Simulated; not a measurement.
# CsCaBr3 (Pm-3m): the host for defect calculations

Before any defect goes in: CsCaBr3 (Pm-3m) at rest, and how it screens a charge.

Program: an electronic-structure code. Level of theory: plane-wave PAW DFPT, PBEsol; dielectric tensors, Born charges and zone-centre modes of the host, in the first sound run; inputs show where later runs differ. Results are calculated unless marked as measured.

This is a report of a sequence of runs, with most program output left out.

## 1. The structure

The structure is cubic, space group Pm-3m (No. 221). The conventional cell has a = 5.638 Å, b = 5.638 Å, c = 5.638 Å, α = 90.00°, β = 90.00°, γ = 90.00°. Nearest to Cs lie 12 Br at 3.99 Å. Nearest to Ca lie 6 Br at 2.82 Å. Br has 2 Ca at 2.82 Å and 4 Cs at 3.99 Å nearest. Farther neighbours and most contacts between anions are not listed.

## 2. Dielectric tensors of the host

The response to a uniform electric field gives the electronic dielectric tensor.

eps/input.yaml

```yaml
crystal:
  lattice:
    - [5.6377474061, 0.0, 0.0]
    - [0.0, 5.6377474061, 0.0]
    - [0.0, 0.0, 5.6377474061]
  atoms:
    - { symbol: Cs, position: [0.0, 0.0, 0.0] }
    - { symbol: Ca, position: [0.5, 0.5, 0.5] }
    - { symbol: Br, position: [0.5, 0.0, 0.5] }
    - { symbol: Br, position: [0.0, 0.5, 0.5] }
    - { symbol: Br, position: [0.5, 0.5, 0.0] }
basis:
  ecutwfc: 420
hamiltonian:
  xc: pbesol
kpoints:
  mp_grid: { grid: [4, 4, 4] }
scf:
  occupations: { method: fixed }
  max_iter: 100
phonons:
  method: dfpt
  dielectric: true
  rigid_motions: translations
```

Run with:

```sh
$ dft run input.yaml --threads 4 --pin off --max-ram 9420MiB --backend cpu --events-out ev --progress --plain --runs-dir out
```

It took 33 s on 4 threads of Arm Neoverse V1, shared host; peak memory 1 GiB; 2 min of CPU time.

Electronic dielectric tensor:

```
3.15 0.00 0.00
0.00 3.15 0.00
0.00 0.00 3.15
```

Static dielectric tensor:

```
14.79  0.00  0.00
 0.00 14.79  0.00
 0.00  0.00 14.79
```

The electronic dielectric tensor is isotropic, 3.15. The static dielectric tensor is isotropic, 14.79.

## 3. Defect free supercell relaxed in its symmetry

This cell, the one that will hold the defects, is built from the relaxed host. Symmetry fixes every atom, so this run gives the energy of the symmetric cell at the supercell's k-points, the reference for the test of stability.

This step: plane-wave PAW DFT, PBEsol; relaxation of the defect-free supercell in its symmetry.

System of this step: CsCaBr3 (Pm-3m). Symmetry: Pm-3m, No. 221, cubic system. Conventional cell: a = 5.638 Å, b = 5.638 Å, c = 5.638 Å, α = 90.00°, β = 90.00°, γ = 90.00°. Nearest to Cs lie 12 Br at 3.99 Å. Nearest to Ca lie 6 Br at 2.82 Å. Br has 2 Ca at 2.82 Å and 4 Cs at 3.99 Å nearest. Farther neighbours and most contacts between anions are not listed.

pristine.symmetric/input.yaml

```yaml
crystal:
  lattice:
    - [11.2754948122, 0.0, 0.0]
    - [0.0, 11.2754948122, 0.0]
    - [0.0, 0.0, 11.2754948122]
  atoms:
    - { symbol: Cs, position: [0.0, 0.0, 0.0] }
    - { symbol: Ca, position: [0.25, 0.25, 0.25] }
    - { symbol: Br, position: [0.25, 0.0, 0.25] }
    - { symbol: Br, position: [0.0, 0.25, 0.25] }
    - { symbol: Br, position: [0.25, 0.25, 0.0] }
    - { symbol: Cs, position: [0.0, 0.0, 0.5] }
    - { symbol: Ca, position: [0.25, 0.25, 0.75] }
    - { symbol: Br, position: [0.25, 0.0, 0.75] }
[... 28 atom lines left out ...]
    - { symbol: Ca, position: [0.75, 0.75, 0.75] }
    - { symbol: Br, position: [0.75, 0.5, 0.75] }
    - { symbol: Br, position: [0.5, 0.75, 0.75] }
    - { symbol: Br, position: [0.75, 0.75, 0.5] }
basis:
  ecutwfc: 420
  xc_grid: 2
hamiltonian:
  xc: pbesol
kpoints:
  mp_grid: { grid: [1, 1, 1] }
scf:
  occupations: { method: fermi_dirac, width: 0.01 }
  max_iter: 100
  lower_state_search: "off"
output:
  forces: true
relax:
  f_tol: 0.015
  max_steps: 60
  escape_saddle: false
checkpoint:
  write: "../pristine.symmetric.run"
  compress: false
  write_wavefunctions: false
  write_every: 100000
```

The job ended after 6.2 s (4 threads; peak memory 1.2 GiB).

The forces vanish from the start, and no atom moves.

## 4. Defect free supercell relaxed from displaced atoms

This step: plane-wave PAW DFT, PBEsol; relaxation of the defect-free supercell from random displacements, a test of the host's stability.

pristine.rattled/input.yaml, as its differences from pristine.symmetric/input.yaml of step 3:

```diff
@@ -61,6 +61,6 @@
   f_tol: 0.015
-  max_steps: 60
-  escape_saddle: false
+  max_steps: 120
+  random_displacement: { amplitude: 0.06, seed: 268 }
 checkpoint:
-  write: "../pristine.symmetric.run"
+  write: "../pristine.rattled.run"
   compress: false
```

Wall time 66 s (4 threads); peak memory 1.3 GiB; 4.2 min of CPU time.

Step by step:

```
step  energy less that of the first step (eV)  largest force component (eV/Å)
   1                                   0.0000                          0.3877
   2                                  -0.1813                          0.1070
   3                                  -0.2248                          0.0408
   4                                  -0.2663                          0.1048
   5                                  -0.3252                          0.1957
   6                                  -0.4472                          0.0354
   7                                  -0.4472                          0.0352
   8                                  -0.4894                          0.0188
   9                                  -0.5010                          0.0847
  10                                  -0.5074                          0.0640
  11                                  -0.5545                          0.0170
  12                                  -0.5377                          0.0771
  13                                  -0.5648                          0.0085
  14                                  -0.5650                          0.0222
  15                                  -0.5667                          0.0024
```

Relaxation step 12 was tried and not accepted.

The atoms that moved most (Å, from the sites as typed, ahead of the random displacement, the mean shift of all atoms taken out):

```
atom      dx      dy      dz  length
 Br8   0.393  -0.002   0.332   0.514
 Br3   0.392  -0.002  -0.332   0.514
Br28  -0.392   0.002  -0.332   0.514
Br23  -0.391   0.002   0.332   0.513
Br18  -0.390  -0.001  -0.332   0.512
Br38   0.390   0.001   0.332   0.512
Br13  -0.390  -0.001   0.332   0.512
Br33   0.390   0.001  -0.332   0.512
```

Final coordinates:

```xyz
40
Lattice="11.2755 0.0000 0.0000 0.0000 11.2755 0.0000 0.0000 0.0000 11.2755" Properties=species:S:1:pos:R:3 pbc="T T T"
Cs    0.2752   -0.1665   -0.0010
Ca    2.8109    2.8224    2.8190
Br    3.2053    0.0035    2.4854
Br   -0.0078    2.4324    2.4947
Br    3.0973    3.1635   -0.0012
Cs   -0.2864    0.1804    5.6363
Ca    2.8109    2.8224    8.4541
Br    3.2061    0.0034    8.7875
Br   -0.0078    2.4314    8.7783
Br    2.5163    2.4725    5.6366
Cs    0.1673    5.3736   -0.0013
Ca    2.8156    8.4604    2.8180
Br    2.4238    5.6417    3.1499
Br   -0.0031    8.8530    3.1459
Br    2.4772    8.1590   -0.0013
Cs   -0.1801    5.9129    5.6363
Ca    2.8154    8.4604    8.4549
Br    2.4231    5.6416    8.1232
Br   -0.0032    8.8539    8.1270
Br    3.1592    8.7549    5.6365
Cs    5.8102   -0.2647   -0.0011
Ca    8.4490    2.8257    2.8172
Br    8.0600    0.0070    3.1493
Br    5.6292    3.2148    3.1412
Br    8.1113    2.5293   -0.0013
Cs    5.4567    0.2746    5.6362
Ca    8.4491    2.8257    8.4558
Br    8.0590    0.0071    8.1236
Br    5.6292    3.2154    8.1322
Br    8.7808    3.1288    5.6365
Cs    5.8943    5.4664   -0.0010
Ca    8.4537    8.4634    2.8162
Br    8.8409    5.6441    2.4856
Br    5.6354    8.0714    2.4889
Br    8.7530    8.8128   -0.0014
Cs    5.3694    5.8158    5.6366
Ca    8.4535    8.4635    8.4566
Br    8.8416    5.6442    8.7869
Br    5.6353    8.0705    8.7839
Br    8.1620    8.1219    5.6364
```

The relaxation ends 14 meV an atom lower than the displaced start, with a largest force component of 0.0024 eV/Å.

## 5. Host on a dense mesh

This step: plane-wave PAW DFT, PBEsol; single point of the defect-free host, a test of the k-point sampling.

System of this step: CsCaBr3 (Pm-3m). It takes space group Pm-3m (No. 221, cubic). The conventional cell has a = 5.638 Å, b = 5.638 Å, c = 5.638 Å, α = 90.00°, β = 90.00°, γ = 90.00°. Cs has 12 Br at 3.99 Å nearest. Ca has 6 Br at 2.82 Å nearest. Br has 2 Ca at 2.82 Å and 4 Cs at 3.99 Å nearest. Farther neighbours and most contacts between anions are not listed.

dense/input.yaml

```yaml
crystal:
  lattice:
    - [5.6377474061, 0.0, 0.0]
    - [0.0, 5.6377474061, 0.0]
    - [0.0, 0.0, 5.6377474061]
  atoms:
    - { symbol: Cs, position: [0.0, 0.0, 0.0] }
    - { symbol: Ca, position: [0.5, 0.5, 0.5] }
    - { symbol: Br, position: [0.5, 0.0, 0.5] }
    - { symbol: Br, position: [0.0, 0.5, 0.5] }
    - { symbol: Br, position: [0.5, 0.5, 0.0] }
basis:
  ecutwfc: 420
  xc_grid: 2
hamiltonian:
  xc: pbesol
kpoints:
  mp_grid: { grid: [5, 5, 5] }
scf:
  occupations: { method: fermi_dirac, width: 0.01 }
  max_iter: 100
  lower_state_search: "off"
checkpoint:
  write: "../dense.run"
  compress: false
  write_wavefunctions: false
  write_every: 100000
```

It took 0.86 s on 4 threads; peak memory 0.46 GiB.

## 6. Defect free supercell at the zone centre

The supercell is run at the zone centre, to see how far that sampling misses the dense mesh.

System of this step: CsCaBr3 (Pm-3m). Symmetry: Pm-3m, No. 221, cubic system. The conventional cell has a = 5.638 Å, b = 5.638 Å, c = 5.638 Å, α = 90.00°, β = 90.00°, γ = 90.00°. Nearest to Cs lie 12 Br at 3.99 Å. Nearest to Ca lie 6 Br at 2.82 Å. Nearest to Br lie 2 Ca at 2.82 Å and 4 Cs at 3.99 Å. Farther neighbours and most contacts between anions are not listed.

pristine.sampling_gamma/input.yaml, as its differences from pristine.rattled/input.yaml of step 4:

```diff
@@ -57,10 +57,4 @@
   lower_state_search: "off"
-output:
-  forces: true
-relax:
-  f_tol: 0.015
-  max_steps: 120
-  random_displacement: { amplitude: 0.06, seed: 268 }
 checkpoint:
-  write: "../pristine.rattled.run"
+  write: "../pristine.sampling_gamma.run"
   compress: false
```

Wall time 5.4 s (4 threads); peak memory 1.2 GiB.

## 7. Defect free supercell at the quarter point

The supercell is run at one point off the zone centre, to see how far that sampling misses the dense mesh.

pristine.sampling_quarter/input.yaml, as its differences from pristine.sampling_gamma/input.yaml of step 6:

```diff
@@ -52,3 +52,3 @@
 kpoints:
-  mp_grid: { grid: [1, 1, 1] }
+  mp_grid: { grid: [1, 1, 1], shift: [0.25, 0.25, 0.25] }
 scf:
@@ -58,3 +58,3 @@
 checkpoint:
-  write: "../pristine.sampling_gamma.run"
+  write: "../pristine.sampling_quarter.run"
   compress: false
```

Elapsed: 5.1 s, on 4 threads; peak memory 1.9 GiB; 19 s of CPU time.

## 8. What came out

```json
{
  "electronic dielectric constant": "3.15",
  "static dielectric constant": "14.79",
  "gap on the k-mesh of the response run (PBEsol)": "4.41 eV",
  "supercell relaxed in its symmetry less the displaced and relaxed one": "0.362 eV",
  "energy an atom at the zone centre alone less that on the dense mesh": "0.018 eV",
  "energy an atom at one point at (¼, ¼, ¼) less that on the dense mesh": "0.000 eV"
}
```

Step 4: The energy fell by 0.567 eV from the randomly displaced start; against the sites as typed, Br8 ends farthest off, by 0.51 Å, once the mean shift is taken out. The symmetric structure is not the lowest in this supercell: displaced atoms fall into a lower one. The k-mesh can miss the band edges, so this gap is an upper bound at this level. All at zero temperature.

[Logs are printed without paths, hosts, clocks, repeated set-up lines and the standing remarks that a program may print on its own settings, such as how far it seeks lower states.]

[Hosts, paths, dates, database ids (printed as entryN), source tags and the programs' standing remarks are cut or masked in the printed files.]

[Runs of the host that timed out are not shown.]

[For some hosts the program warned that the k-mesh of the response run may be too coarse for force constants and the static dielectric constant; such warnings are not always shown.]
